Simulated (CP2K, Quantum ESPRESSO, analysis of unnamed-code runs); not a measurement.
# H_i (8-fold void) in SiO2 (P3_221): how far do the levels depend on the basis and the functional? (CP2K)

We place the charge-transition levels of H_i (8-fold void) in SiO2 (P3_221) with atom-centred orbitals, then repeat the energies at other levels of method to see what holds. Model: a cell of 72 host atoms with 1 H put in.

Main program and level: CP2K 2026.2; CP2K Gaussian and plane waves DFT, PBEsol, SR-DZVP basis, GTH potentials; charged supercells in a uniform background, point-charge correction with alignment at far sites; the defect is named by its starting site, which the atom put in leaves on relaxing, at some charges or all; energies and band edges count from a defect-free reference that was run again at each level.

## Step 1: The starting structure

The cell holds 73 atoms: 24 Si, 48 O and 1 H. Its edges and angles: a = 9.833 Å, b = 8.516 Å, c = 10.863 Å, α = 90.0°, β = 90.0°, γ = 90.0°. It derives from SiO2 (space group P3_221). Nearest the centre at fractional (0.919, 0.177, 0.410): H73 at 0.00 Å, O44 at 2.13 Å, O13 at 2.16 Å, O70 at 2.27 Å, O46 at 2.31 Å, O54 at 2.44 Å, Si21 at 2.49 Å, Si41 at 2.51 Å.

Screening for the image-charge correction: ε∞ = (2.46, 2.46, 2.49), ε0 = (4.57, 4.57, 4.79), from a response run on this crystal (DFPT, PBEsol, Quantum ESPRESSO) at that run's own cell.

The cell's shortest repeat is 8.5 Å.

The lattice is that of the generated start and is not relaxed at this level, so the cell is under some stress. The defect cells started from host positions that belonged to a slightly different cell and were relaxed from there (far atoms can keep part of that offset, which is not corrected); the defect-free reference was therefore run again, with its atoms relaxed in this cell from the symmetric sites after random displacements of about 0.02 Å, and all energies, band edges, site potentials and the largest displacements by state count from it. The distances above are those of the first positions.

## Step 2: Band edges

Levels are counted from the valence top, which comes from the defect-free supercell, zone centre alone; the energy of the host comes from the defect-free supercell at the defects' own k-points, so that the host's part of the sampling error cancels.

The reference run again (same program, basis, grids and k-point as the defect cells; input and log not shown here) gives a total energy of -23541.472 eV, 0.892 eV below the mismatched cell, a highest filled level at 1.468 eV and a lowest empty one at 8.101 eV on its own zero.

The gap at this level is 6.63 eV. The plane-wave run of the sampling test gives 5.89 eV with the same functional, on its own k-points and positions; whether basis, potentials, k-points or positions make the difference was not traced.

Test of the sampling: at the zone centre alone the host's energy lies under 1 meV an atom above its value on a dense mesh of the primitive cell, both taken in plane waves, close enough for the relaxations.

## Step 3: Relaxing each charge state

Each state starts from the atoms near the defect displaced at random, so that no symmetry of the ideal site is imposed. An odd electron count needs spin polarisation, and the total moment is held fixed to keep the state apart from its neighbours in spin. Charge −1 is shown in full.

defect.inp

```
&GLOBAL
  PROJECT defect
  RUN_TYPE GEO_OPT
  PRINT_LEVEL LOW
&END GLOBAL
&FORCE_EVAL
  METHOD QS
  &DFT
    BASIS_SET_FILE_NAME BASIS_MOLOPT
    POTENTIAL_FILE_NAME GTH_POTENTIALS
    CHARGE -1
    &MGRID
      CUTOFF 500
      REL_CUTOFF 45
      NGRIDS 5
    &END MGRID
    &QS
      METHOD GPW
      EPS_DEFAULT 1.0E-10
      EXTRAPOLATION USE_PREV_P
    &END QS
    &SCF
      SCF_GUESS ATOMIC
      EPS_SCF 1.0E-5
      MAX_SCF 150
      ADDED_MOS 16
      CHOLESKY OFF
      EPS_EIGVAL 1.0E-7
      &DIAGONALIZATION ON
        ALGORITHM STANDARD
      &END DIAGONALIZATION
      &MIXING ON
        METHOD BROYDEN_MIXING
        ALPHA 0.4
        BETA 1.5
        NBUFFER 8
      &END MIXING
      &SMEAR ON
        METHOD FERMI_DIRAC
        ELECTRONIC_TEMPERATURE [K] 116.045
      &END SMEAR
    &END SCF
    &XC
      &XC_FUNCTIONAL
        &GGA_X_PBE_SOL
        &END GGA_X_PBE_SOL
        &GGA_C_PBE_SOL
        &END GGA_C_PBE_SOL
      &END XC_FUNCTIONAL
    &END XC
    &PRINT
      &KPOINTS ON
      &END KPOINTS
      &MULLIKEN ON
        &EACH
          QS_SCF 0
          GEO_OPT 0
          CELL_OPT 0
          MD 0
        &END EACH
        ADD_LAST NUMERIC
      &END MULLIKEN
      &MO ON
        ENERGIES T
        OCCUPATION_NUMBERS T
        &EACH
          QS_SCF 0
          GEO_OPT 0
          CELL_OPT 0
          MD 0
        &END EACH
        ADD_LAST NUMERIC
      &END MO
      &E_DENSITY_CUBE ON
        STRIDE 2 2 2
        &EACH
          QS_SCF 0
          GEO_OPT 0
          CELL_OPT 0
          MD 0
        &END EACH
        ADD_LAST NUMERIC
      &END E_DENSITY_CUBE
      &V_HARTREE_CUBE ON
        STRIDE 2 2 2
        &EACH
          QS_SCF 0
          GEO_OPT 0
          CELL_OPT 0
          MD 0
        &END EACH
        ADD_LAST NUMERIC
      &END V_HARTREE_CUBE
    &END PRINT
  &END DFT
  &SUBSYS
    &CELL
      A 9.8331156000 0.0000000000 0.0000000000
      B 0.0000000000 8.5157280000 0.0000000000
      C 0.0000000000 0.0000000000 10.8632506000
      PERIODIC XYZ
    &END CELL
    &COORD
      Si  1.3466070139 6.2072300000 1.8291719500
      Si  3.7921520139 1.9804900000 1.8318869500
      Si  1.3460820139 2.3065120000 0.0324669500
      Si  3.7857540139 6.5318650000 0.0328599500
      Si  2.2643556009 0.0403058400 3.6716970730
      Si  4.7256520139 4.2592820000 3.6317939500
      O   1.3324872364 7.2741074989 3.0886238802
      O   3.7762980139 3.0711190000 3.0503109500
      O   0.7806590528 3.7099001658 4.8900828316
      O   3.2136930139 7.9417910000 4.8614619500
      O   0.4542632970 1.7719646186 1.2350259517
      O   2.8515640139 5.9733050000 1.2516069500
      O   1.3111057711 1.2706432170 4.2144512304
      O   3.7801970139 5.4585520000 4.2009279500
      O   0.4071710139 6.7453290000 0.6051889500
      O   2.8524510139 2.5227270000 0.6093149500
      O   0.8607836737 4.8009168738 2.3968725679
      O   3.2578750139 0.5546580000 2.4155379500
      Si  1.3424180139 6.2087750000 7.2330539500
      Si  3.7887120139 1.9802900000 7.2327119500
      Si  1.3053792854 2.2962569337 5.4548908406
      Si  3.7838060139 6.5274290000 5.4367959500
      Si  2.2776000139 0.0381500000 9.0315239500
      Si  4.7282710139 4.2609990000 9.0299989500
      O   1.3238090139 7.2963510000 8.4538539500
      O   3.7767920139 3.0725660000 8.4502549500
      O   0.8054910139 3.7272910000 10.2463759500
      O   3.2128470139 7.9462470000 10.2592939500
      O   0.4268152695 1.7980596870 6.6535452552
      O   2.8478810139 5.9686590000 6.6557819500
      O   1.3285810139 1.2356940000 9.5983509500
      O   3.7819620139 5.4608860000 9.5982019500
      O   0.4548412580 6.7816218970 6.0468676135
      O   2.8289892953 2.5565330967 5.9795462056
      O   0.7697110139 4.7905690000 7.8001359500
      O   3.2252010139 0.5613870000 7.8069209500
      Si  6.2283220139 6.2048090000 1.8330519500
      Si  8.6186434434 1.9807442513 1.8416430085
      Si  6.2316810139 2.3089180000 0.0326499500
      Si  8.6584390139 6.5163180000 0.0295789500
      Si  7.2030666724 0.0760063315 3.6473187460
      Si  9.6321655083 4.2612176770 3.6819839762
      O   6.2257099430 7.2962643062 3.1011569411
      O   8.6618524560 3.0917666485 3.0076364780
      O   5.6353019547 3.7578562976 4.8362174995
      O   8.0775687073 7.9598201244 4.8880283175
      O   5.2983270139 1.7488280000 1.2522319500
      O   7.7351120139 5.9682440000 1.2595539500
      O   6.2040652666 1.2176684499 4.1626491411
      O   8.6920918326 5.4625774120 4.1507555646
      O   5.2962500139 6.7506120000 0.6055909500
      O   7.7533739465 2.5232370208 0.6541676364
      O   5.6690910139 4.7840140000 2.4052629500
      O   8.0726607752 0.5733114744 2.4046140978
      Si  6.2358160139 6.2023790000 7.2283819500
      Si  8.6355940347 1.9606329961 7.2658857541
      Si  6.1981128755 2.3462077838 5.4314619205
      Si  8.6446370914 6.5084221118 5.4045240572
      Si  7.1764650139 0.0344380000 9.0300989500
      Si  9.5976660139 4.2495980000 9.0316919500
      O   6.2262390139 7.2926510000 8.4478109500
      O   8.6541747380 3.0470199635 8.4947528767
      O   5.6644570139 3.7238200000 10.2568529500
      O   8.1167780139 7.9407910000 10.2527129500
      O   5.2967015525 1.7972508806 6.6591604872
      O   7.7454550139 5.9703980000 6.6529889500
      O   6.2349800139 1.2363380000 9.5996379500
      O   8.6290080139 5.4235750000 9.6125469500
      O   5.2960590139 6.7485880000 6.0060599500
      O   7.7864938244 2.5215542240 6.0189378895
      O   5.6734370139 4.7831850000 7.8034109500
      O   8.0758984854 0.5485399760 7.8244516184
      H   9.0565596785 1.5457859092 4.4824744126
    &END COORD
    &KIND Si
      BASIS_SET DZVP-MOLOPT-SR-GTH-q4
      POTENTIAL GTH-PBE-q4
    &END KIND
    &KIND O
      BASIS_SET DZVP-MOLOPT-SR-GTH-q6
      POTENTIAL GTH-PBE-q6
    &END KIND
    &KIND H
      BASIS_SET DZVP-MOLOPT-SR-GTH-q1
      POTENTIAL GTH-PBE-q1
    &END KIND
    &PRINT
      &ATOMIC_COORDINATES ON
      &END ATOMIC_COORDINATES
      &CELL ON
      &END CELL
    &END PRINT
  &END SUBSYS
  &PRINT
    &FORCES ON
    &END FORCES
  &END PRINT
&END FORCE_EVAL
&MOTION
  &GEO_OPT
    OPTIMIZER BFGS
    MAX_ITER 80
    MAX_FORCE [eV*angstrom^-1] 0.04
    RMS_FORCE [eV*angstrom^-1] 0.04
    MAX_DR 5.0E-2
    RMS_DR 3.0E-2
  &END GEO_OPT
  &PRINT
    &TRAJECTORY ON
    &END TRAJECTORY
    &CELL ON
    &END CELL
    &FORCES ON
    &END FORCES
    &RESTART OFF
    &END RESTART
    &RESTART_HISTORY OFF
    &END RESTART_HISTORY
  &END PRINT
&END MOTION
```

Launch:

```console
> OMP_NUM_THREADS=1 cp2k.psmp -i defect.inp -o defect.out
```

Numbers of over 12 decimals in the logs are rounded to 6 here.

The program printed:

```text
CP2K| version string:                                       CP2K version 2026.2
 CP2K| Input file name                                                defect.inp

[...]
GLOBAL| Basis set file name                                        BASIS_MOLOPT
 GLOBAL| Potential file name                                      GTH_POTENTIALS
[...]
GLOBAL| Project name                                                     defect
 GLOBAL| Run type                                                        GEO_OPT
[...]
GLOBAL| Total number of message passing processes                             1
 GLOBAL| Number of threads for this process                                    1
[...]
CELL| Volume [angstrom^3]:                                           909.646650
 CELL| Vector a [angstrom]:       9.833     0.000     0.000   |a| =     9.833116
 CELL| Vector b [angstrom]:       0.000     8.516     0.000   |b| =     8.515728
 CELL| Vector c [angstrom]:       0.000     0.000    10.863   |c| =    10.863251
 CELL| Angle (b,c), alpha [degree]:                                    90.000000
 CELL| Angle (a,c), beta  [degree]:                                    90.000000
 CELL| Angle (a,b), gamma [degree]:                                    90.000000
 CELL| Numerically orthorhombic:                                             YES
 CELL| Periodicity                                                           XYZ

[...]
TOTAL NUMBERS AND MAXIMUM NUMBERS

  Total number of            - Atomic kinds:                                   3
                             - Atoms:                                         73
                             - Shell sets:                                    73
                             - Shells:                                       363
                             - Primitive Cartesian functions:                341
                             - Cartesian basis functions:                   1013
                             - Spherical basis functions:                    941

  Maximum angular momentum of- Orbital basis functions:                        2
                             - Local part of the GTH pseudopotential:          2
                             - Non-local part of the GTH pseudopotential:      2

 MODULE QUICKSTEP: ATOMIC COORDINATES IN ANGSTROM

   Atom Kind Element         X             Y             Z       Z(eff)     Mass
[... as in the input ...]

 SCF PARAMETERS         Density guess:                                    ATOMIC
                        --------------------------------------------------------
                        max_scf:                                             150
                        max_scf_history:                                       0
                        max_diis:                                              4
                        --------------------------------------------------------
                        eps_scf:                                        1.00E-05
                        eps_scf_history:                                0.00E+00
                        eps_diis:                                       1.00E-01
                        eps_eigval:                                     1.00E-07
                        --------------------------------------------------------
                        level_shift [a.u.]:                             0.000000
                        added MOs                                        16    0
                        --------------------------------------------------------
                        Mixing method:                            BROYDEN_MIXING
                                                charge density mixing in g-space
                        --------------------------------------------------------
                        Smear method:                                FERMI_DIRAC
                        Electronic temperature [K]:                        116.0
                        Electronic temperature [a.u.]:                  3.67E-04
                        Accuracy threshold:                             1.00E-10
                        --------------------------------------------------------
                        No outer SCF

 BFGS| Use rational function optimization for step estimation:                NO
 BFGS| Use model Hessian for initial guess:                                  YES
 BFGS| Restart Hessian:                                                       NO
 BFGS| Trust radius:                                                       0.472

[...]
***                     STARTING GEOMETRY OPTIMIZATION                      ***
 ***                                   BFGS                                  ***
[...]
Extrapolation method: initial_guess

 Number of electrons:                                                        386
 Number of occupied orbitals:                                                193
 Number of molecular orbitals:                                               209

 Number of orbital functions:                                                941
 Number of independent orbital functions:                                    941

 SCF WAVEFUNCTION OPTIMIZATION

  Step     Update method    Convergence         Total energy    Change
[...]
OPT| Maximum step size is converged                                         YES
 OPT|
 OPT| RMS step size                                                 0.0014259430
 OPT| Convergence limit for RMS step size                           0.0300000000
 OPT| RMS step size is converged                                             YES
 OPT|
 OPT| Maximum gradient                                              0.0004756475
 OPT| Convergence limit for maximum gradient                        0.0007778762
 OPT| Maximum gradient is converged                                          YES
 OPT|
 OPT| RMS gradient                                                  0.0000846918
 OPT| Convergence limit for RMS gradient                            0.0007778762
 OPT| RMS gradient is converged                                              YES
 OPT| **************************************************************************

[...]
***                    GEOMETRY OPTIMIZATION COMPLETED                      ***
[...]
write_final_structure: Optimization converged, writing XYZ file gladly:
  defect-FINAL-1_32.xyz

 write_final_structure: Optimization converged, writing CIF file gladly:
  defect-FINAL-1_32.cif

 write_final_structure: Done!

                    Reevaluating energy at the minimum

 Extrapolation method: previous_p

 Number of electrons:                                                        386
 Number of occupied orbitals:                                                193
 Number of molecular orbitals:                                               209

 Number of orbital functions:                                                941
 Number of independent orbital functions:                                    941

 SCF WAVEFUNCTION OPTIMIZATION

  Step     Update method    Convergence         Total energy    Change
  ------------------------------------------------------------------------------
     1 Broy./Diag. 0.40E+00     0.00001447      -865.4532330795 -8.65E+02
     2 Broy./Diag. 0.40E+00     0.00000497      -865.4531905931  4.25E-05

  *** SCF run converged in     2 steps ***

  Electronic density on regular grids:       -385.9999999982        0.0000000018
  Core density on regular grids:              384.9999999758       -0.0000000242
  Total charge density on r-space grids:       -1.0000000224
  Total charge density g-space grids:          -1.0000000224

  Overlap energy of the core charge distribution:               6.83455e-07
  Self energy of the core charge distribution:              -2240.860232
  Core Hamiltonian energy:                                    631.752129
  Hartree energy:                                             943.332971
  Exchange-correlation energy:                               -199.678059
  Electronic entropic energy:                                  -0.000000
  Fermi energy:                                                 0.289641

  Total energy:                                              -865.453191
  Total energy (extrapolated to T->0):                       -865.453191

 MO| EIGENVALUES AND OCCUPATION NUMBERS
 MO|
 MO|  Index      Eigenvalue [a.u.]        Eigenvalue [eV]             Occupation
 [... lower levels ...]
 MO|    184               0.045743               1.244735               2.000000
 MO|    185               0.046684               1.270346               2.000000
 MO|    186               0.048490               1.319484               2.000000
 MO|    187               0.050774               1.381631               2.000000
 MO|    188               0.052036               1.415982               2.000000
 MO|    189               0.052945               1.440695               2.000000
 MO|    190               0.062868               1.710738               2.000000
 MO|    191               0.069138               1.881352               2.000000
 MO|    192               0.084384               2.296205               2.000000
 MO|    193               0.130904               3.562083               2.000000
[...]
MO|    205               0.381150              10.371622               0.000000
 MO|    206               0.382762              10.415482               0.000000
 MO|    207               0.383624              10.438934               0.000000
 MO|    208               0.385627              10.493438               0.000000
 MO|    209               0.386633              10.520819               0.000000
 MO| Sum:                                                             386.000000
 MO| E(Fermi):            0.289641 a.u.          7.881529 eV
 MO| Band gap:            0.170454 a.u.          4.638293 eV

 The electron density is written in Cube    file format to the file:

 defect-ELECTRON_DENSITY-1_32.cube

 !-----------------------------------------------------------------------------!
                     Mulliken Population Analysis

 #  Atom  Element  Kind  Atomic population                           Net charge
       1     Si       1          3.139035                              0.860965
       2     Si       1          3.130224                              0.869776
       3     Si       1          3.145204                              0.854796
       4     Si       1          3.139097                              0.860903
       5     Si       1          3.143183                              0.856817
       6     Si       1          3.143377                              0.856623
       7     O        2          6.435952                             -0.435952
       8     O        2          6.446059                             -0.446059
       9     O        2          6.436128                             -0.436128
      10     O        2          6.442014                             -0.442014
[...]
69     O        2          6.419364                             -0.419364
      70     O        2          6.423088                             -0.423088
      71     O        2          6.432469                             -0.432469
      72     O        2          6.433557                             -0.433557
      73     H        3          0.935459                              0.064541
 # Total charge                            386.000000                 -1.000000

 !-----------------------------------------------------------------------------!

 ENERGY| Total FORCE_EVAL ( QS ) energy [hartree]           -865.453191
```

Run time: 52 min. Hardware: 1 thread of Arm Neoverse V1, shared host; peak memory 1.9 GiB.

The trajectory file begins after the first move, so step 0 below is not the start; the moves count from the displaced start. The last entry is the final structure solved once more.

[end of part 1 of 2]

[Logs are printed without paths, hosts, clocks, repeated set-up lines and the standing remarks that a program may print on its own settings, such as how far it seeks lower states.]

[Hosts, paths, dates, database ids (printed as entryN), source tags and the programs' standing remarks are cut or masked in the printed files.]

[For some hosts the program warned that the k-mesh of the response run may be too coarse for force constants and the static dielectric constant; such warnings are not shown here.]

[Charge tables in the logs are Mulliken or Hirshfeld populations, whose sizes and signs can differ; where basis functions stand at a vacancy, SIESTA counts their charge against the missing atom's valence.]

[In relaxation paths of CP2K, step 0 can be the structure after the first move, since the trajectory file begins there, and the last row can be the final structure solved once more.]

[This study's Quantum ESPRESSO runs used version 7.5.]
